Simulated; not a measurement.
# The antisite Mg_Si (site 2) in CaMg3Si4O12 (C2) at charge −1

How does the lattice of CaMg3Si4O12 (C2) respond to Mg_Si (site 2) at charge −1, and which states lie at the filling edge? The model is a cell of 80 host atoms with 1 Si taken out and 1 Mg put in.

Method: plane-wave PAW DFT, PBEsol and r2SCAN; relaxation and single points of a defect supercell at fixed charge in a uniform background.

### Step 1. The structure

The cell holds 80 atoms: 4 Ca, 13 Mg, 15 Si and 48 O. Its edges and angles: a = 10.321 Å, b = 9.607 Å, c = 13.176 Å, α = 51.0°, β = 61.9°, γ = 82.7°. It derives from CaMg3Si4O12 (space group C2). Nearest the centre at fractional (0.444, 0.060, 0.647): Mg22 at 0.00 Å, O56 at 1.61 Å, O38 at 1.62 Å, O74 at 1.67 Å, O71 at 1.68 Å, Si26 at 3.08 Å, Si27 at 3.12 Å, Mg14 at 3.13 Å. The cell carries charge −1.

Known beforehand: the electronic dielectric constant, principal values (2.94, 2.96, 3.04), and the static one, principal values (7.02, 8.02, 8.51), from a response run on this crystal (DFPT, PBEsol) at that run's own cell.

The cell's shortest repeat is 9.6 Å.

The total moment is held at 1 μB.

### Step 2. Relaxation, PBEsol

Each atom starts 0.05 Å or so off its site in a random direction. Forces are taken at one point at (¼, ¼, ¼). The cell holds 1 electron more than the neutral one, with a uniform background that keeps it neutral on the whole. The electron count is odd, so at least one spin is unpaired; this run locks the moment at 1 μB.

qm1_M1.relax/input.yaml reads:

```yaml
crystal:
  lattice:
    - [-1.56522574, 8.88673613, 5.01060885]
    - [8.16220748, 0.0, 5.06687067]
    - [9.72743322, 8.88673613, 0.05626182]
  atoms:
    - { symbol: Ca, position: [0.40057932, 0.09942068, 0.40057932] }
    - { symbol: Ca, position: [0.40057932, 0.09942068, 0.90057932] }
    - { symbol: Ca, position: [0.90057932, 0.59942068, 0.40057932] }
    - { symbol: Ca, position: [0.90057932, 0.59942068, 0.90057932] }
    - { symbol: Mg, position: [0.20434025, 0.29565975, 0.20434025] }
    - { symbol: Mg, position: [0.20434025, 0.29565975, 0.70434025] }
    - { symbol: Mg, position: [0.70434025, 0.79565975, 0.20434025] }
    - { symbol: Mg, position: [0.70434025, 0.79565975, 0.70434025] }
    - { symbol: Mg, position: [0.04814516, 0.95185484, 0.04814516] }
    - { symbol: Mg, position: [0.04814516, 0.95185484, 0.54814516] }
    - { symbol: Mg, position: [0.54814516, 0.45185484, 0.04814516] }
    - { symbol: Mg, position: [0.54814516, 0.45185484, 0.54814516] }
    - { symbol: Mg, position: [0.37229638, 0.62770362, 0.37229638] }
    - { symbol: Mg, position: [0.37229638, 0.62770362, 0.87229638] }
    - { symbol: Mg, position: [0.87229638, 0.12770362, 0.37229638] }
    - { symbol: Mg, position: [0.87229638, 0.12770362, 0.87229638] }
    - { symbol: Si, position: [0.14703778, 0.34875196, 0.44414835] }
    - { symbol: Si, position: [0.14703778, 0.34875196, 0.94414835] }
    - { symbol: Si, position: [0.64703778, 0.84875196, 0.44414835] }
    - { symbol: Si, position: [0.64703778, 0.84875196, 0.94414835] }
    - { symbol: Si, position: [0.44414835, 0.06006191, 0.14703778] }
    - { symbol: Si, position: [0.44414835, 0.06006191, 0.64703778] }
    - { symbol: Si, position: [0.94414835, 0.56006191, 0.14703778] }
    - { symbol: Si, position: [0.94414835, 0.56006191, 0.64703778] }
    - { symbol: Si, position: [0.10340743, 0.90791398, 0.30247224] }
    - { symbol: Si, position: [0.10340743, 0.90791398, 0.80247224] }
    - { symbol: Si, position: [0.60340743, 0.40791398, 0.30247224] }
    - { symbol: Si, position: [0.60340743, 0.40791398, 0.80247224] }
    - { symbol: Si, position: [0.30247224, 0.68620635, 0.10340743] }
    - { symbol: Si, position: [0.30247224, 0.68620635, 0.60340743] }
    - { symbol: Si, position: [0.80247224, 0.18620635, 0.10340743] }
    - { symbol: Si, position: [0.80247224, 0.18620635, 0.60340743] }
    - { symbol: O, position: [0.18391684, 0.2127018, 0.4063647] }
    - { symbol: O, position: [0.18391684, 0.2127018, 0.9063647] }
    - { symbol: O, position: [0.68391684, 0.7127018, 0.4063647] }
    - { symbol: O, position: [0.68391684, 0.7127018, 0.9063647] }
    - { symbol: O, position: [0.4063647, 0.19701666, 0.18391684] }
    - { symbol: O, position: [0.4063647, 0.19701666, 0.68391684] }
    - { symbol: O, position: [0.9063647, 0.69701666, 0.18391684] }
    - { symbol: O, position: [0.9063647, 0.69701666, 0.68391684] }
    - { symbol: O, position: [0.06554872, 0.04019463, 0.3446763] }
    - { symbol: O, position: [0.06554872, 0.04019463, 0.8446763] }
    - { symbol: O, position: [0.56554872, 0.54019463, 0.3446763] }
    - { symbol: O, position: [0.56554872, 0.54019463, 0.8446763] }
    - { symbol: O, position: [0.3446763, 0.54958035, 0.06554872] }
    - { symbol: O, position: [0.3446763, 0.54958035, 0.56554872] }
    - { symbol: O, position: [0.8446763, 0.04958035, 0.06554872] }
    - { symbol: O, position: [0.8446763, 0.04958035, 0.56554872] }
    - { symbol: O, position: [0.23958827, 0.37304052, 0.00408905] }
    - { symbol: O, position: [0.23958827, 0.37304052, 0.50408905] }
    - { symbol: O, position: [0.73958827, 0.87304052, 0.00408905] }
    - { symbol: O, position: [0.73958827, 0.87304052, 0.50408905] }
    - { symbol: O, position: [0.00408905, 0.38328216, 0.23958827] }
    - { symbol: O, position: [0.00408905, 0.38328216, 0.73958827] }
    - { symbol: O, position: [0.50408905, 0.88328216, 0.23958827] }
    - { symbol: O, position: [0.50408905, 0.88328216, 0.73958827] }
    - { symbol: O, position: [0.01344268, 0.90595329, 0.23249688] }
    - { symbol: O, position: [0.01344268, 0.90595329, 0.73249688] }
    - { symbol: O, position: [0.51344268, 0.40595329, 0.23249688] }
    - { symbol: O, position: [0.51344268, 0.40595329, 0.73249688] }
    - { symbol: O, position: [0.23249688, 0.84810715, 0.01344268] }
    - { symbol: O, position: [0.23249688, 0.84810715, 0.51344268] }
    - { symbol: O, position: [0.73249688, 0.34810715, 0.01344268] }
    - { symbol: O, position: [0.73249688, 0.34810715, 0.51344268] }
    - { symbol: O, position: [0.45978569, 0.79368823, 0.05974129] }
    - { symbol: O, position: [0.45978569, 0.79368823, 0.55974129] }
    - { symbol: O, position: [0.95978569, 0.29368823, 0.05974129] }
    - { symbol: O, position: [0.95978569, 0.29368823, 0.55974129] }
    - { symbol: O, position: [0.05974129, 0.68678478, 0.45978569] }
    - { symbol: O, position: [0.05974129, 0.68678478, 0.95978569] }
    - { symbol: O, position: [0.55974129, 0.18678478, 0.45978569] }
    - { symbol: O, position: [0.55974129, 0.18678478, 0.95978569] }
    - { symbol: O, position: [0.28693546, 0.96796815, 0.1809872] }
    - { symbol: O, position: [0.28693546, 0.96796815, 0.6809872] }
    - { symbol: O, position: [0.78693546, 0.46796815, 0.1809872] }
    - { symbol: O, position: [0.78693546, 0.46796815, 0.6809872] }
    - { symbol: O, position: [0.1809872, 0.56410919, 0.28693546] }
    - { symbol: O, position: [0.1809872, 0.56410919, 0.78693546] }
    - { symbol: O, position: [0.6809872, 0.06410919, 0.28693546] }
    - { symbol: O, position: [0.6809872, 0.06410919, 0.78693546] }
  supercell: [1, 1, 1]
  defects: [{ substitution: { at: 21, symbol: Mg } }]
total_charge: -1
basis:
  ecutwfc: 420
  xc_grid: 2
hamiltonian:
  xc: pbesol
kpoints:
  mp_grid: { grid: [1, 1, 1], shift: [0.25, 0.25, 0.25] }
magnetization:
  spin_polarized: true
  initial_magnetization: 1
  spin_locking: { lock_magnetization: hard }
scf:
  occupations: { method: fixed }
  max_iter: 60
output:
  forces: true
  charged_corrections:
    epsilon: [[2.95, 0.0, 0.03], [0.0, 2.96, 0.0], [0.03, 0.0, 3.03]]
    static_epsilon: [[8.32, 0.0, -0.49], [0.0, 8.02, 0.0], [-0.49, 0.0, 7.21]]
relax:
  f_tol: 0.02
  max_steps: 80
  random_displacement: { amplitude: 0.05, seed: 2802 }
checkpoint:
  write: "../qm1_M1.relax.run"
  compress: false
  write_wavefunctions: true
  write_every: 100000
```

On the command line:

```
$ dft run input.yaml --threads 4 --pin off --max-ram 7536MiB --backend cpu --events-out ev --progress --plain --runs-dir out
```

Numbers of over 12 decimals in the logs are rounded to 6 here.

The log of the run:

```text
[... repeated set-up lines and file paths are left out, and long positions are rounded to six places ...]
Engine: dft, aarch64-unknown-linux-gnu
Pseudopotentials: kind: paw
Pseudopotential: Ca, paw, valence charge 10, recommended cutoff 420 eV (normal), Ca.paw
Pseudopotential: Mg, paw, valence charge 10, recommended cutoff 420 eV (normal), Mg.paw
Pseudopotential: Si, paw, valence charge 4, recommended cutoff 420 eV (normal), Si.paw
Pseudopotential: O, paw, valence charge 6, recommended cutoff 420 eV (normal), O.paw
Functional definition: PBEsol
  exchange = pbesol_x
  correlation = pbesol_c
Crystal: 80 atoms, lattice volume = 867.851 Å³
Basis set: ecut = 420 eV, 16945 PW (Γ), exchange–correlation on 144×144×180 points (8 copies of the dense FFT grid, shifted against one another)
Bands: 340, of which v1, the nominal top of the filled ones, is band 260 counted from 1 (259 counted from 0)
Symmetry: 1 space group operations
k-points: 1
Non-local potential: Ca, projectors of the file, l = 0: 3, l = 1: 2, l = 2: 2
Non-local potential: Mg, projectors of the file, l = 0: 3, l = 1: 2, l = 2: 1
Non-local potential: Si, projectors of the file, l = 0: 2, l = 1: 2, l = 2: 2
Non-local potential: O, projectors of the file, l = 0: 2, l = 1: 2, l = 2: 1
PAW form: soft (Blöchl's): semilocal exchange-correlation on the pseudo side does not see the compensation charge
PAW frozen core: Ca, regenerated for the run's functional, and the local potential with it (the file was generated under x = pbe(κ = 0.804, μ = 0.219515), c = pbe(β = 0.066725))
PAW frozen core: Mg, regenerated for the run's functional, and the local potential with it (the file was generated under x = pbe(κ = 0.804, μ = 0.219515), c = pbe(β = 0.066725))
PAW frozen core: Si, regenerated for the run's functional, and the local potential with it (the file was generated under x = pbe(κ = 0.804, μ = 0.219515), c = pbe(β = 0.066725))
PAW frozen core: O, regenerated for the run's functional, and the local potential with it (the file was generated under x = pbe(κ = 0.804, μ = 0.219515), c = pbe(β = 0.066725))
PAW one-centre angular grid: Ca, 110 points (default); XC on 64 Gauss nodes
PAW one-centre angular grid: Mg, 110 points (default); XC on 64 Gauss nodes
PAW one-centre angular grid: Si, 110 points (default); XC on 64 Gauss nodes
PAW one-centre angular grid: O, 110 points (default); XC on 64 Gauss nodes
Initial density: superposition of atomic densities (chi_scale 0.1, normalization cell, long waves kept (reshape's long-wave potential 0.24 eV rms))
Starting moments: Σ|m| = 1 μB on 80 of 80 sites
Initial wavefunctions: pseudopotential atomic-orbital guess
Functional: x = pbesol(κ = 0.804, μ = 0.123457), c = pbesol(β = 0.046)
SCF iter   1: F=—  HF=-68402.439437 eV  |F-HF|=—  |Δ(HF+E_count)|=         —  Δρ=4.76e-2 (↑4.61e-2 ↓4.76e-2)  dr2=1.19e2  dr2_m=1.91e-1  M=1.000 μB ∫|m|=1.036 μB  β_m=0.30  ethr=3.10e-3  ⟨swp⟩=7.5  Hψ=2278  notcnv=0  defer=151
preconditioner: auto → Resta (q_TF=auto, 2.504 Å⁻¹)  ε∞=3.3  [insulator: Δε(μ)=0.181 eV  Ē_g=16.925 eV  n_scr=226 (ndim 8)  ℏωp=25.4 eV  f_vac=0.000  ε∞_Penn≈3.3]
spin=Collinear: Resta preconditioning applied to the charge; magnetization (m = ρ↑ − ρ↓) channel mixes plain (no charge-response kernel on spin).
SCF iter   2: F=—  HF=-68379.385474 eV  |F-HF|=—  |Δ(HF+E_count)|=    2.31e1  Δρ=3.32e-2 (↑2.88e-2 ↓3.32e-2)  dr2=4.34e1  dr2_m=5.62e-1  M=1.000 μB ∫|m|=1.087 μB  β_m=0.47  ethr=3.10e-3  ⟨swp⟩=4.0  Hψ=1548  notcnv=0  defer=154
SCF iter   3: F=—  HF=-68369.393065 eV  |F-HF|=—  |Δ(HF+E_count)|=    9.99e0  Δρ=2.88e-2 (↑1.55e-2 ↓2.88e-2)  dr2=1.62e1  dr2_m=8.31e-1  M=1.000 μB ∫|m|=1.144 μB  β_m=0.44  ethr=3.10e-3  ⟨swp⟩=4.5  Hψ=1191  notcnv=0  defer=157
SCF iter   4: F=—  HF=-68366.486001 eV  |F-HF|=—  |Δ(HF+E_count)|=    2.91e0  Δρ=1.12e-2 (↑7.69e-3 ↓1.12e-2)  dr2=3.15e0  dr2_m=9.66e-2  M=1.000 μB ∫|m|=1.104 μB  β_m=0.44  ethr=3.10e-3  ⟨swp⟩=3.0  Hψ=919  notcnv=0  defer=157
SCF iter   5: F=—  HF=-68366.230976 eV  |F-HF|=—  |Δ(HF+E_count)|=   2.55e-1  Δρ=1.77e-2 (↑3.34e-3 ↓1.77e-2)  dr2=3.85e0  dr2_m=5.77e-1  M=1.000 μB ∫|m|=1.169 μB  β_m=0.45  ethr=6.07e-4  ⟨swp⟩=3.5  Hψ=916  notcnv=0  defer=157
SCF iter   6: F=—  HF=-68366.010947 eV  |F-HF|=—  |Δ(HF+E_count)|=   2.20e-1  Δρ=5.52e-3 (↑2.19e-3 ↓5.52e-3)  dr2=4.33e-1  dr2_m=4.41e-2  M=1.000 μB ∫|m|=1.102 μB  β_m=0.48  ethr=6.07e-4  ⟨swp⟩=2.0  Hψ=851  notcnv=0  defer=157
SCF iter   7: F=—  HF=-68365.999593 eV  |F-HF|=—  |Δ(HF+E_count)|=   1.14e-2  Δρ=4.32e-3 (↑1.39e-3 ↓4.32e-3)  dr2=2.19e-1  dr2_m=3.00e-2  M=1.000 μB ∫|m|=1.092 μB  β_m=0.44  ethr=8.35e-5  ⟨swp⟩=3.5  Hψ=832  notcnv=0  defer=157
SCF iter   8: F=—  HF=-68365.995538 eV  |F-HF|=—  |Δ(HF+E_count)|=   4.06e-3  Δρ=4.22e-3 (↑7.30e-4 ↓4.22e-3)  dr2=2.17e-1  dr2_m=3.30e-2  M=1.000 μB ∫|m|=1.089 μB  β_m=0.54  ethr=4.21e-5  ⟨swp⟩=2.5  Hψ=771  notcnv=0  defer=157
SCF iter   9: F=—  HF=-68365.989615 eV  |F-HF|=—  |Δ(HF+E_count)|=   5.92e-3  Δρ=1.54e-3 (↑5.89e-4 ↓1.54e-3)  dr2=2.98e-2  dr2_m=3.35e-3  M=1.000 μB ∫|m|=1.086 μB  β_m=0.46  ethr=4.17e-5  ⟨swp⟩=2.5  Hψ=911  notcnv=0  defer=157
[...]
relax step   8: F+E_penalty+E_count = -68373.31931719 eV  Δ(F+E_penalty+E_count) = +4.970e-2 eV  max|allowed force component| = 3.166e-1 eV/Å  Δτ_max = 0.2000 Å  (10 SCF iters, dr2 threshold 9.05e-6 eV, rejected (line search))
relax step   9: F+E_penalty+E_count = -68373.38610330 eV  Δ(F+E_penalty+E_count) = -1.709e-2 eV  max|allowed force component| = 7.009e-2 eV/Å  Δτ_max = 0.0595 Å  (15 SCF iters, accepted)
relax step  10: F+E_penalty+E_count = -68373.38763333 eV  Δ(F+E_penalty+E_count) = -1.530e-3 eV  max|allowed force component| = 5.251e-2 eV/Å  Δτ_max = 0.0104 Å  (8 SCF iters, dr2 threshold 7.43e-7 eV, accepted)
relax step  11: F+E_penalty+E_count = -68373.38803801 eV  Δ(F+E_penalty+E_count) = -4.047e-4 eV  max|allowed force component| = 3.955e-2 eV/Å  Δτ_max = 0.0399 Å  (8 SCF iters, dr2 threshold 4.17e-7 eV, accepted)
relax step  12: F+E_penalty+E_count = -68373.38923911 eV  Δ(F+E_penalty+E_count) = -1.201e-3 eV  max|allowed force component| = 7.916e-3 eV/Å  Δτ_max = 0.0153 Å  (8 SCF iters, dr2 threshold 8.78e-7 eV, accepted)
[...]
relax step  13: F+E_penalty+E_count = -68373.38923911 eV  Δ(F+E_penalty+E_count) = -1.310e-9 eV  max|allowed force component| = 7.918e-3 eV/Å  Δτ_max = 0.0000 Å  (2 SCF iters, accepted)
NSCF: frozen V_eff on 1 k-points
the band table was solved once a step of the walk had ended and its energy, with any forces and stress, was formed, with the checks that follow a solve (3056 applications of the Hamiltonian). They found nothing against the state; [...]
SCF converged after 2 iterations
Magnetization: 1.0000 μB (260.0000 up, 259.0000 down)
Absolute magnetization: 1.0900 μB (∫|ρ↑−ρ↓|, with the PAW one-centre terms)
Spin contamination: 0.0027 ħ² per cell (⟨S²⟩ above its minimum at these occupations)
Per-site moments (μB) at R_I (Å): [(2.9641869975170314e-7, 0.932364), (0.00024293, 0.901712), (-4.2048743857513144e-5, 0.920229), [... 77 left out ...]
Free energy (F): -68373.389239 eV
Harris-Foulkes:  -68373.389239 eV  (|F-HF|=9.90e-9)
Internal energy: -68373.389239 eV  (E = F + TS)
E sigma→0 (E₀):  -68373.389239 eV
Fermi energy:    5.967478 (↑ 5.893861, ↓ 5.967478) eV
--- Per-component energies (eV) ---
  E_band       = -5101.694311
  E_kinetic    = 11340.418359
  E_local      = -41354.896153  (includes V_loc(G=0)·N_el)
  E_nonlocal   = 4191.310979
  E_hartree    = 14777.487330
  E_xc         = -5303.943863
  E_vxc        = -6448.776492  (∫ρ·V_xc dr)
  E_paw        = -21827.712789  (= ΣΔE_a)
  E_vpaw       = -2384.848525  (= ΣTr[D̂ρ^β])
  E_aug_tail   = 0.121070  (compensation charges beyond the density's cutoff)
  E_ewald      = -30199.581788
  E_core_change = 3.407616  (= ΣΔE_core)
  E_smearing   = -0.000000  (= −TS)
  E_closure    = -0.000000  (closes the sum)
  E_deformation_potential = -15.477242  (in the stress; not in F)
  Σ components = -68373.389239   (vs F -68373.389239, Δ=0.00e0)
--- Forces (eV/Å), atoms counted from 1 ---
  atom   1  Ca     0.00298297     0.00004735     0.00243928
  atom   2  Ca     0.00290478    -0.00220122    -0.00162065
  [... 9 atoms left out ...]
  atom  12  Mg    -0.00633222    -0.00621156    -0.00350737
  [... 1 atom left out ...]
  atom  14  Mg     0.00298495     0.00166994    -0.00266923
  [... 7 atoms left out ...]
  atom  22  Mg     0.00711664     0.00262277    -0.00265035
  [... 3 atoms left out ...]
  atom  26  Si    -0.00455776    -0.00314169    -0.00419314
  atom  27  Si    -0.00293880    -0.00075816     0.00219176
  [... 10 atoms left out ...]
  atom  38  O     -0.00565870     0.00175821    -0.00102247
  [... 17 atoms left out ...]
  atom  56  O     -0.00070284    -0.00467924     0.00255523
  [... 7 atoms left out ...]
  atom  64  O      0.00170564     0.00185428     0.00315529
  [... 6 atoms left out ...]
  atom  71  O     -0.00238319    -0.00037899     0.00112015
  [... 2 atoms left out ...]
  atom  74  O      0.00309241    -0.00030796     0.00253189
  [... 6 atoms left out ...]
  max |Σ_I F_I| component: 1.31e-4 eV/Å
--- Charged-cell corrections in eV (Makov–Payne, q = -1.000 e, ε = [[8.320, 0.000, -0.490], [0.000, 8.020, 0.000], [-0.490, 0.000, 7.210]]) ---
  F (periodic)     = -68373.389239  (uncorrected; the corrections below are reported, never added to it)
  E_corr1          = +0.277402  (monopole, q²α_M/2ε̄L, of the cell on which ε is isotropic)
  F Makov-Payne    = -68373.111838  (F + E_corr1; no measured alignment; for a localised charge, not one spread in a band: unchecked)
  no potential alignment in this run, which stands beside a crystal: run the host's input off dft write-host-input, and read the two finished runs by dft place-levels (neither reads a slab, a wire or a sheet, whose cell leaves a vacuum)
--- Band table (eV) ---
  k-point 0 ↑: bands = ["-66.9474", "-66.8801", "-66.8480", "-66.7263", [... 332 left out ...] "16.9707", "17.0188", "17.0522", "17.1236"]
  k-point 0 ↓: bands = ["-66.9474", "-66.8802", "-66.8495", "-66.7265", [... 332 left out ...] "16.9764", "17.0247", "17.0643", "17.1271"]
--- Relaxed structure (13 steps of the walk, 12 accepted, 0 SCFs on fresh bases) ---
  F+E_penalty+E_count = -68373.38923911 eV   max|allowed force component| = 7.918e-3 eV/Å
  atoms:
    - { symbol: Ca, position: [0.395516, 0.097403, 0.407409] }
    - { symbol: Ca, position: [0.401153, 0.108183, 0.891932] }
    [... 9 atoms left out ...]
    - { symbol: Mg, position: [0.550424, 0.454938, 0.548454] }
    [... 1 atom left out ...]
    - { symbol: Mg, position: [0.363110, 0.615015, 0.883629] }
    [... 7 atoms left out ...]
    - { symbol: Mg, position: [0.468198, 0.081615, 0.623958] }
    [... 3 atoms left out ...]
    - { symbol: Si, position: [0.117090, 0.914911, 0.787215] }
    - { symbol: Si, position: [0.627353, 0.416645, 0.284707] }
    [... 10 atoms left out ...]
    - { symbol: O, position: [0.406306, 0.219437, 0.685177] }
    [... 17 atoms left out ...]
    - { symbol: O, position: [0.508339, 0.852132, 0.753218] }
    [... 7 atoms left out ...]
    - { symbol: O, position: [0.735103, 0.348921, 0.518697] }
    [... 6 atoms left out ...]
    - { symbol: O, position: [0.633426, 0.211360, 0.416021] }
    [... 2 atoms left out ...]
    - { symbol: O, position: [0.290079, 0.979443, 0.655851] }
    [... 6 atoms left out ...]
```

It took 7.5 min on 4 threads of Arm Neoverse V2, shared host; peak memory 3.4 GiB.

Relaxation path:

| step | energy less that of the first step (eV) | largest force component (eV/Å) |
| --- | --- | --- |
| 1 | 0.0000 | 12.0233 |
| 2 | -4.4184 | 6.1442 |
| 3 | -6.8559 | 1.3998 |
| 4 | -7.2021 | 0.3800 |
| 5 | -7.3425 | 0.2922 |
| 6 | -7.3461 | 0.3414 |
| 7 | -7.3807 | 0.1802 |
| 8 | -7.3310 | 0.3166 |
| 9 | -7.3978 | 0.0701 |
| 10 | -7.3993 | 0.0525 |
| 11 | -7.3997 | 0.0395 |
| 12 | -7.4009 | 0.0079 |
| 13 | -7.4009 | 0.0079 |

Relaxation step 8 was tried and not accepted.

The atoms that moved most (Å, from the sites as typed, ahead of the random displacement, the mean shift of all atoms taken out):

| atom | dx | dy | dz | length |
| --- | --- | --- | --- | --- |
| O71 | -0.336 | 0.263 | 0.491 | 0.651 |
| O75 | -0.037 | -0.247 | 0.339 | 0.421 |
| Mg15 | 0.234 | -0.164 | -0.120 | 0.310 |
| O74 | -0.151 | -0.198 | 0.072 | 0.260 |
| Mg22 | -0.082 | 0.006 | 0.228 | 0.242 |
| O56 | -0.124 | 0.156 | -0.136 | 0.241 |
| O70 | -0.094 | 0.122 | 0.180 | 0.237 |
| O38 | 0.200 | 0.008 | 0.113 | 0.230 |

The largest force component ends at 0.0079 eV/Å, within the tolerance of 0.02 eV/Å. The energy fell by 7.40 eV, counted from the randomly displaced start.

Neighbours of Mg22 at the end:

| atom | distance (Å) |
| --- | --- |
| O38 | 1.859 |
| O56 | 1.907 |
| O74 | 1.932 |
| O71 | 1.952 |
| Si27 | 3.059 |
| O64 | 3.134 |
| Mg12 | 3.172 |
| Si26 | 3.182 |
| Ca1 | 3.189 |

(Part 1 of 2 ends here.)

[Logs are printed without paths, hosts, clocks, repeated set-up lines and the standing remarks that a program may print on its own settings, such as how far it seeks lower states.]

[Hosts, paths, dates, database ids (printed as entryN), source tags and the programs' standing remarks are cut or masked in the printed files.]

[A defect's name tells the site on which it was built; relaxed atoms can leave that site.]

[For some hosts the program warned that the k-mesh of the response run may be too coarse for force constants and the static dielectric constant; such warnings are not shown here.]
